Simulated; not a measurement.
# BAs (F-43m): modes against uniaxial strain along [001], part 2 of 3

Wanted: the shifts of the zone-centre modes of BAs (F-43m) with strain.

DFT PBE, scalar-relativistic, plane waves, PAW; PAW set soft_1.

So far. Step 3 (Tight relaxation): The forces vanish by symmetry and the pressure is 0.000 GPa, within the tolerances set. The cell now holds 13.90 Å³/atom.

### Step 4. Modes at rest

The modes at rest are the reference of the series, and the response to a field gives the dielectric tensor and the Born charges.

input.yaml

```yaml
crystal:
  lattice:
    - [0.0, 2.4046640114, 2.4046640114]
    - [2.4046640114, 0.0, 2.4046640114]
    - [2.4046640114, 2.4046640114, 0.0]
  atoms:
    - { symbol: B, position: [0.0, 0.0, 0.0] }
    - { symbol: As, position: [0.75, 0.75, 0.75] }
kpoints:
  mp_grid: { grid: [12, 12, 12] }
hamiltonian:
  xc: pbe
  pseudopotentials: { kind: paw, paw: { folder: soft_1 } }
scf:
  occupations: { method: fixed }
output:
  eigenvalues: true
phonons:
  method: dfpt
  dielectric: true
  rigid_motions: translations
```

Launch:

```console
$ dft run input.yaml --threads 4 --pin off --max-ram 10240MiB --backend cpu --events-out ev --progress --plain --runs-dir out
```

Numbers of over 12 decimals in the logs are rounded to 6 here.

The program printed:

```text
[...]
Crystal: 2 atoms, lattice volume = 27.810 Å³
Basis set: ecut = 420 eV, 537 PW (Γ), exchange–correlation on 48×48×48 points (8 copies of the dense FFT grid, shifted against one another)
Bands: 13, of which v1, the nominal top of the filled ones, is band 9 counted from 1 (8 counted from 0)
Symmetry: 24 space group operations
k-points: 280 of 1728 (irreducible under 4 space group operations, time reversal used)
[...]
SCF iter   1: F=—  HF=-5012.713307 eV  |F-HF|=—  |Δ(HF+E_count)|=         —  Δρ=7.54e-2  dr2=2.06e0  ethr=3.10e-3  ⟨swp⟩=4.4  Hψ=18509  notcnv=0  defer=303
[...]
SCF iter   9: F=-5012.111814 eV  HF=-5012.111814 eV  |F-HF|=0.00e0  |Δ(HF+E_count)|=  4.18e-11  Δρ=5.31e-8  dr2=6.77e-13  ethr=1.00e-12  ⟨swp⟩=6.0  Hψ=15300  notcnv=0
SCF 1 converged in 9 iterations: F = -5012.111814 eV  dr2 = 6.77e-13
[...]
NSCF: frozen V_eff on 1 k-points
DFPT response loops at Γ: preconditioner auto → none (the input reference at scf.mixing.eps_inf says where Resta's filter doesn't serve); β = 0.50; Broyden in place of MSR1
── the response to a field inside a basis, on 12×12×12 k-points: an SCF that follows is theirs, and a resumed run solves both again ──
Bands: 10, of which v1, the nominal top of the filled ones, is band 9 counted from 1 (8 counted from 0)
k-points: 182 of 1728 (irreducible under 6 space group operations, time reversal used)
[...]
Eigensolver: Dense (182 Hₖ)
SCF iter   1: F=—  HF=-5012.111058 eV  |F-HF|=—  |Δ(HF+E_count)|=         —  Δρ=1.15e-4  dr2=9.16e-7  ethr=1.00e-1
[...]
SCF iter   3: F=-5012.111060 eV  HF=-5012.111060 eV  |F-HF|=2.04e-8  |Δ(HF+E_count)|=   4.47e-7  Δρ=1.18e-5  dr2=2.37e-8  ethr=1.67e-9
SCF 1 converged in 3 iterations: F = -5012.111060 eV  dr2 = 2.37e-8
[...]
SCF converged after 9 iterations
Free energy (F): -5012.111814 eV
[...]
Internal energy: -5012.111814 eV  (E = F + TS)
E sigma→0 (E₀):  -5012.111814 eV
Fermi energy:    10.388452 eV
[...]
--- Band table (eV; the first three rows and the last of 280) ---
  k-point 0: bands = [... 5 lower, -4.8297, 10.3885, 10.3885, 10.3885, 13.6430, 13.6430, 13.6430, 14.8022]
  k-point 1: bands = [... 5 lower, -4.7178, 9.3576, 10.1752, 10.1752, 13.7547, 13.9245, 13.9245, 15.4693]
  k-point 2: bands = [... 5 lower, -4.3857, 7.4645, 9.7225, 9.7225, 13.5943, 14.5136, 14.5136, 16.8537]
  k-point 279: bands = [... 5 lower, -0.6068, 2.4289, 5.0302, 5.3202, 15.6488, 16.2166, 17.1596, 17.3075]
--- Phonons (Γ-DFPT): 2 representative perturbations + reference, on 280 of 1728 k-points (Σ response iterations 6) ---
  k mesh reduced under 4 symmetry operations, with k and −k counted as one. Each operation leaves every solved perturbation unchanged. A smaller set is not considered because the run solves the response to a homogeneous field
  ASR residual: 3.581e-5 → 0.000e0 eV/Å²; symmetrization residual: 4.791e-7 eV/Å²
  ASR residual per site (eV/Å²): 3.58e-5 7.76e-6
  Γ frequencies (cm⁻¹): 0.00 0.00 0.00 677.20 677.20 677.20
  ε∞ (high-frequency dielectric tensor):
        9.858622    -0.000000     0.000000
       -0.000000     9.858622     0.000000
        0.000000     0.000000     9.858622
  ε⁰ (static dielectric tensor: ions relaxed, cell fixed):
        9.938155    -0.000000     0.000000
       -0.000000     9.938155     0.000000
        0.000000     0.000000     9.938155
  ε⁰ − ε∞ (ionic part):
        0.079533    -0.000000     0.000000
       -0.000000     0.079533     0.000000
        0.000000     0.000000     0.079533
  softest optical mode at Γ: 677.20 cm⁻¹; the repairs (sum rule, projections) moved no ω² at Γ by more than (0.99 cm⁻¹)²
  Born effective charges Z* (e; rows j = field, columns β = displacement):
    site 0:
        -0.44129    0.00000   -0.00000
        -0.00000   -0.44129   -0.00000
        -0.00000   -0.00000   -0.44129
    site 1:
         0.44129   -0.00000    0.00000
         0.00000    0.44129    0.00000
         0.00000    0.00000    0.44129
  Z* charge neutrality: 1.207e-4 e pre-enforcement
  solved inside a basis spanned on kpoints, on 12×12×12 k-points, its susceptibility summed on 16×16×16: ε∞ is read to err by 2.8e-2, Z* by 1.5e-2 e (field_mesh: kpoints solves on kpoints); Z* is corrected for what the basis lacks
  optical modes at Γ without the LO–TO term, one row a degenerate level:
      ω (cm⁻¹)  modes    IR ((D/Å)²/amu)
        677.20      3             1.4267
  optical modes at Γ + LO–TO along q̂ = [1.0000, 0.0000, 0.0000]:
      ω (cm⁻¹)  modes    IR ((D/Å)²/amu)
        677.20      2             0.9511
        679.93      1             0.4756
  optical modes at Γ + LO–TO along q̂ = [0.0000, 1.0000, 0.0000]:
      ω (cm⁻¹)  modes    IR ((D/Å)²/amu)
        677.20      2             0.9511
        679.93      1             0.4756
  optical modes at Γ + LO–TO along q̂ = [0.0000, 0.0000, 1.0000]:
      ω (cm⁻¹)  modes    IR ((D/Å)²/amu)
        677.20      2             0.9511
        679.93      1             0.4756
```

It took 19 s on 4 threads of Arm Neoverse V2, shared host; peak memory 0.68 GiB.

The column dr2 measures how far the density is from self-consistency, as an energy; F and HF (Harris–Foulkes) agree once it is small.

Numbers from this step:

```yaml
sum_rule_residual_before_enforcement: 3.58e-5 eV/Å²
miss_of_the_charge_sum_rule: 1.21e-4 e
estimated_error_of_the_dielectric_tensor: 0.02818
estimated_error_of_the_born_charges: 0.01546 e
point_group: -43m
highest_optical_mode_at_the_zone_centre_no_lo_to_term: 677.2 cm⁻¹
lowest_optical_zone_centre_mode: 677.2 cm⁻¹
mean_high_frequency_dielectric_constant: 9.859
largest_born_charge_third_of_the_trace: -0.4413 e
mean_static_dielectric_constant: 9.938
top_of_the_zone_centre_spectrum_with_the_field: 679.9 cm⁻¹
```

Without the LO-TO term. Patterns of degenerate modes are one choice out of their space. Modes at Γ, with each element's share of the kinetic energy:

```tsv
mode	frequency (cm⁻¹)	symmetry	B %	As %
1	0.0	acoustic	13	87
2	0.0	acoustic	13	87
3	0.0	acoustic	13	87
4	677.2	T2	87	13
5	677.2	T2	87	13
6	677.2	T2	87	13
```

Displacements in mode 6 (677.2 cm⁻¹), the largest set to 1:
```
B1   0.00  1.00  0.00
As2  0.00 -0.14  0.00
```

Optical modes at the zone centre, without and with the macroscopic field of the longitudinal modes; each column is sorted by frequency, so a row need not hold one and the same mode. Modes with and without the field, by row:

```tsv
rank among optical modes	no field (cm⁻¹)	q along (1, 0, 0) (cm⁻¹)
1	677.2	677.2
2	677.2	677.2
3	677.2	679.9
```

Born charge (rows field, columns displacement) (e), principal values of the symmetric part by kind of site:

```tsv
atom	atoms with these values	low	middle	high	mean
B1	1	-0.4413	-0.4413	-0.4413	-0.4413
As2	1	0.4413	0.4413	0.4413	0.4413
```

In full for B1:

```
-0.4413  0.0000  0.0000
 0.0000 -0.4413  0.0000
 0.0000  0.0000 -0.4413
```

High-frequency dielectric tensor:

```
9.86 0.00 0.00
0.00 9.86 0.00
0.00 0.00 9.86
```

Static dielectric tensor (ions relaxed, fixed cell):

```
9.94 0.00 0.00
0.00 9.94 0.00
0.00 0.00 9.94
```

Transverse modes. Lines of the infrared spectrum (strongest = 100):

```tsv
position (cm⁻¹)	label	relative intensity
677	T2	100
```

Before it was imposed, the acoustic sum rule was missed by 3.6e-5 eV/Å² and the charge sum rule by 1.2e-4 e. Small misses are needed for a sound result but don't prove that mesh and cutoff are converged. The lowest optical mode is real, 677 cm⁻¹.

### Step 5. A member of the series: uniaxial strain of +4 % along [001]

The cell takes a uniaxial strain of +4 % along [001]. The strained length and the angles are held, while the rest of the cell and the atoms relax.

input.yaml

```yaml
crystal:
  lattice:
    - [0.0, 2.3922967791, 2.5008505718]
    - [2.3922967791, 0.0, 2.5008505718]
    - [2.3922967791, 2.3922967791, 0.0]
  atoms:
    - { symbol: B, position: [0.0, 0.0, 0.0] }
    - { symbol: As, position: [0.75, 0.75, 0.75] }
  conventional_axes: [[-1, 1, 1], [1, -1, 1], [1, 1, -1]]
kpoints:
  mp_grid: { grid: [12, 12, 12] }
hamiltonian:
  xc: pbe
  pseudopotentials: { kind: paw, paw: { folder: soft_1 } }
scf:
  occupations: { method: gaussian, width: 0.02 }
output:
  forces: true
  stress: true
  eigenvalues: true
relax:
  adjacent_minimum: "off"
  f_tol: 0.001
  max_steps: 60
  cell: { stress_tol: 0.01, fix: [c, angles] }
```

The program printed:

```text
[...]
Crystal: 2 atoms, lattice volume = 28.625 Å³
Basis set: ecut = 420 eV, 549 PW (Γ), exchange–correlation on 48×48×48 points (8 copies of the dense FFT grid, shifted against one another)
Bands: 13, of which v1, the nominal top of the filled ones, is band 9 counted from 1 (8 counted from 0)
Symmetry: 8 space group operations
[...]
k-points: 163 of 1728 (time reversal used)
[...]
k-point 162: bands = [... 5 lower, -1.2788, 1.5051, 6.3972, 6.3972, 11.8361, 11.8620, 20.8908, 20.8908]
--- Relaxed structure (3 steps of the walk, 3 accepted, 1 SCFs on fresh bases) ---
[...]
cell:  # Å, volume = 28.5418 Å³
    - [0, 2.388811, 2.5008505718]
    - [2.388811, 0, 2.5008505718]
    - [2.388811, 2.388811, 0]
  atoms:
    - { symbol: B, position: [0, 0, 0] }
    - { symbol: As, position: [0.750000, 0.750000, 0.750000] }
[key lines of the parts left out:]
SCF converged after 5 iterations
Free energy (F): -5012.078412 eV
Fermi energy:    10.601449 eV
P = ⅓ Tr σ = -3.2319 GPa (-32.319 kbar)
```

Elapsed: 5.6 s, on 4 threads; peak memory 0.39 GiB; 21 s of CPU time.

The steps of the relaxation:

```tsv
step	energy less that of the first step (eV)	largest force component (eV/Å)	pressure (GPa)	volume (Å³)
1	0.0000	0.0000	-3.57	28.63
2	-0.0002	0.0000	-3.26	28.55
3	-0.0002	0.0000	-3.23	28.54
4*	-0.0001	0.0000	-3.23	28.54
```

Relaxation steps marked * repeat the geometry before them on a plane-wave basis chosen anew for their cell, so energy and pressure can jump there.

The run keeps the 8 symmetry operations that it works with, so distortions that break them were not tested.

```tsv
conventional cell, symmetrised	before	after	change
a (Å)	3.383	3.378	-0.1 %
b (Å)	3.383	3.378	-0.1 %
c (Å)	5.002	5.002	-0.0 %
volume (Å³/atom)	14.31	14.27	-0.3 %
```

The relaxed structure:

```xyz
2
Lattice="0.0000 2.3888 2.5009 2.3888 0.0000 2.5009 2.3888 2.3888 0.0000" Properties=species:S:1:pos:R:3 pbc="T T T"
B     0.0000    0.0000    0.0000
As    3.5832    3.5832    3.7513
```

Numbers from this step:

| Property | Result |
| --- | --- |
| pressure | -3.232 GPa |
| gap on the k-mesh | 0.9037 eV |
| volume per atom | 14.27 Å³ |

The forces vanish by symmetry.

The cell shrank by 0.3 % in volume.

### Step 6. Zone-centre modes of the member: uniaxial strain of +4 % along [001]

The zone-centre modes follow for uniaxial strain of +4 % along [001], with the response to a field.

input.yaml, the sections that differ from step 5:

```yaml
crystal:
  lattice:
    - [0.0, 2.3888106975, 2.5008505718]
    - [2.3888106975, 0.0, 2.5008505718]
    - [2.3888106975, 2.3888106975, 0.0]
  atoms:
    - { symbol: B, position: [0.0, 0.0, 0.0] }
    - { symbol: As, position: [0.75, 0.75, 0.75] }
scf:
  occupations: { method: fixed }
output:
  eigenvalues: true
phonons:
  method: dfpt
  dielectric: true
  rigid_motions: translations
# kpoints, hamiltonian: as in step 5
# relax: removed
```

The program printed:

```text
[...]
Crystal: 2 atoms, lattice volume = 28.542 Å³
Basis set: ecut = 420 eV, 549 PW (Γ), exchange–correlation on 48×48×48 points (8 copies of the dense FFT grid, shifted against one another)
Bands: 13, of which v1, the nominal top of the filled ones, is band 9 counted from 1 (8 counted from 0)
Symmetry: 8 space group operations
k-points: 868 of 1728 (irreducible under 1 space group operation, time reversal used)
[...]
SCF iter   1: F=—  HF=-5012.633573 eV  |F-HF|=—  |Δ(HF+E_count)|=         —  Δρ=7.20e-2  dr2=1.94e0  ethr=3.10e-3  ⟨swp⟩=4.4  Hψ=57563  notcnv=0  defer=932
[...]
SCF iter   9: F=-5012.078412 eV  HF=-5012.078412 eV  |F-HF|=0.00e0  |Δ(HF+E_count)|=  6.00e-11  Δρ=4.29e-8  dr2=4.76e-13  ethr=1.00e-12  ⟨swp⟩=6.0  Hψ=47509  notcnv=0
SCF 1 converged in 9 iterations: F = -5012.078412 eV  dr2 = 4.76e-13
[...]
Bands: 10, of which v1, the nominal top of the filled ones, is band 9 counted from 1 (8 counted from 0)
k-points: 468 of 1728 (irreducible under 2 space group operations, time reversal used)
[...]
Eigensolver: Dense (468 Hₖ)
SCF iter   1: F=—  HF=-5012.077944 eV  |F-HF|=—  |Δ(HF+E_count)|=         —  Δρ=1.11e-4  dr2=8.82e-7  ethr=1.00e-1
[...]
SCF iter   3: F=-5012.077945 eV  HF=-5012.077945 eV  |F-HF|=2.01e-8  |Δ(HF+E_count)|=   4.46e-7  Δρ=1.21e-5  dr2=2.57e-8  ethr=1.64e-9
SCF 1 converged in 3 iterations: F = -5012.077945 eV  dr2 = 2.57e-8
[...]
SCF converged after 9 iterations
Free energy (F): -5012.078412 eV
[...]
Internal energy: -5012.078412 eV  (E = F + TS)
E sigma→0 (E₀):  -5012.078412 eV
Fermi energy:    10.149763 eV
[...]
--- Band table (eV; the first three rows and the last of 868) ---
  k-point 0: bands = [... 5 lower, -4.9893, 9.6949, 10.1498, 10.1498, 13.1363, 13.1363, 13.4275, 14.0610]
  k-point 1: bands = [... 5 lower, -4.8799, 8.9328, 9.6766, 9.9508, 13.2066, 13.4173, 13.6601, 14.7981]
  k-point 2: bands = [... 5 lower, -4.5557, 7.1089, 9.1780, 9.5336, 13.0206, 14.0232, 14.1660, 16.2358]
  k-point 867: bands = [... 5 lower, -2.2831, 1.5529, 7.9908, 8.5270, 12.3143, 14.6769, 14.9096, 18.8007]
[...]
k mesh reduced under 1 symmetry operation, with k and −k counted as one. Each operation leaves every solved perturbation unchanged. A smaller set is not considered because the run solves the response to a homogeneous field
  ASR residual: 3.409e-5 → 0.000e0 eV/Å²; symmetrization residual: 1.717e-6 eV/Å²
  ASR residual per site (eV/Å²): 3.41e-5 1.55e-5
  Γ frequencies (cm⁻¹): 0.00 0.00 0.00 653.93 659.80 659.80
  ε∞ (high-frequency dielectric tensor):
        9.768950     0.000000     0.000000
        0.000000     9.768950     0.000000
        0.000000     0.000000    10.603154
  ε⁰ (static dielectric tensor: ions relaxed, cell fixed):
        9.831256     0.000000    -0.000000
        0.000000     9.831256     0.000000
       -0.000000     0.000000    10.642092
  ε⁰ − ε∞ (ionic part):
        0.062307    -0.000000    -0.000000
       -0.000000     0.062307     0.000000
       -0.000000     0.000000     0.038937
[...]
Born effective charges Z* (e; rows j = field, columns β = displacement):
    site 0:
        -0.38553    0.00000    0.00000
         0.00000   -0.38553   -0.00000
         0.00000   -0.00000   -0.30206
    site 1:
         0.38553   -0.00000   -0.00000
         0.00000    0.38553    0.00000
        -0.00000    0.00000    0.30206
  Z* charge neutrality: 4.016e-4 e pre-enforcement
[...]
optical modes at Γ without the LO–TO term, one row a degenerate level:
      ω (cm⁻¹)  modes    IR ((D/Å)²/amu)
        653.93      1             0.2228
        659.80      2             0.7260
  optical modes at Γ + LO–TO along q̂ = [1.0000, 0.0000, 0.0000]:
      ω (cm⁻¹)  modes    IR ((D/Å)²/amu)
        653.93      1             0.2228
        659.80      1             0.3630
        661.90      1             0.3630
  optical modes at Γ + LO–TO along q̂ = [0.0000, 1.0000, 0.0000]:
      ω (cm⁻¹)  modes    IR ((D/Å)²/amu)
        653.93      1             0.2228
        659.80      1             0.3630
        661.90      1             0.3630
  optical modes at Γ + LO–TO along q̂ = [0.0000, 0.0000, 1.0000]:
      ω (cm⁻¹)  modes    IR ((D/Å)²/amu)
        655.13      1             0.2228
        659.80      2             0.7260
```

Wall time 69 s (4 threads); peak memory 1.4 GiB.

Numbers from this step:

```
sum-rule residual before enforcement                    : 3.41e-5 eV/Å²
miss of the charge sum rule                             : 4.02e-4 e
estimated error of the dielectric tensor                : 0.02989
estimated error of the Born charges                     : 0.01595 e
point group                                             : -42m
highest optical mode at the zone centre (no LO-TO term) : 659.8 cm⁻¹
lowest optical zone-centre mode                         : 653.9 cm⁻¹
mean high-frequency dielectric constant                 : 10.05
largest Born charge (third of the trace)                : -0.3577 e
mean static dielectric constant                         : 10.10
top of the zone-centre spectrum with the field          : 661.9 cm⁻¹
```

Without the LO-TO term. Patterns of degenerate modes are one choice out of their space. Modes at Γ, with each element's share of the kinetic energy:

```tsv
mode	frequency (cm⁻¹)	symmetry	B %	As %
1	0.0	acoustic	13	87
2	0.0	acoustic	13	87
3	0.0	acoustic	13	87
4	653.9	B2	87	13
5	659.8	E	87	13
6	659.8	E	87	13
```

Transverse modes. Infrared lines, with heights relative to the strongest:

```tsv
position (cm⁻¹)	label	relative intensity
654	B2	31
660	E	100
```

Without the LO-TO term the lowest optical mode is real, 654 cm⁻¹, and the highest lies at 659.8 cm⁻¹.

For the highest optical mode at the zone centre (no LO-TO term), step 4 gave 677 cm⁻¹; this run, with strain 4 %, gives 660 cm⁻¹ (-3 %).

### Step 7. A member of the series: uniaxial strain of -4 % along [001]

The cell takes a uniaxial strain of -4 % along [001]. The strained length and the angles are held, while the rest of the cell and the atoms relax.

input.yaml

```yaml
crystal:
  lattice:
    - [0.0, 2.4200296552, 2.308477451]
    - [2.4200296552, 0.0, 2.308477451]
    - [2.4200296552, 2.4200296552, 0.0]
  atoms:
    - { symbol: B, position: [0.0, 0.0, 0.0] }
    - { symbol: As, position: [0.75, 0.75, 0.75] }
  conventional_axes: [[-1, 1, 1], [1, -1, 1], [1, 1, -1]]
kpoints:
  mp_grid: { grid: [12, 12, 12] }
hamiltonian:
  xc: pbe
  pseudopotentials: { kind: paw, paw: { folder: soft_1 } }
scf:
  occupations: { method: gaussian, width: 0.02 }
output:
  forces: true
  stress: true
  eigenvalues: true
relax:
  adjacent_minimum: "off"
  f_tol: 0.001
  max_steps: 60
  cell: { stress_tol: 0.01, fix: [c, angles] }
```

The program printed:

```text
[...]
Crystal: 2 atoms, lattice volume = 27.039 Å³
Basis set: ecut = 420 eV, 535 PW (Γ), exchange–correlation on 48×48×48 points (8 copies of the dense FFT grid, shifted against one another)
Bands: 13, of which v1, the nominal top of the filled ones, is band 9 counted from 1 (8 counted from 0)
Symmetry: 8 space group operations
[...]
k-points: 163 of 1728 (time reversal used)
[...]
k-point 162: bands = [... 5 lower, -0.2169, 2.4911, 6.3583, 6.3583, 11.7902, 11.8137, 22.1875, 22.1875]
--- Relaxed structure (3 steps of the walk, 3 accepted, 1 SCFs on fresh bases) ---
[...]
cell:  # Å, volume = 27.1698 Å³
    - [0, 2.425857, 2.308477451]
    - [2.425857, 0, 2.308477451]
    - [2.425857, 2.425857, 0]
  atoms:
    - { symbol: B, position: [0, 0, 0] }
    - { symbol: As, position: [0.75, 0.75, 0.75] }
[key lines of the parts left out:]
SCF converged after 6 iterations
Free energy (F): -5012.078109 eV
Fermi energy:    11.282831 eV
P = ⅓ Tr σ = 3.1795 GPa (31.795 kbar)
```

Elapsed: 5.8 s, on 4 threads; peak memory 0.39 GiB.

(Part 2 of 3 ends here.)

[Logs are printed without paths, hosts, clocks, repeated set-up lines and the standing remarks that a program may print on its own settings, such as how far it seeks lower states.]

[Hosts, paths, dates, database ids (printed as entryN), source tags and the programs' standing remarks are cut or masked in the printed files.]
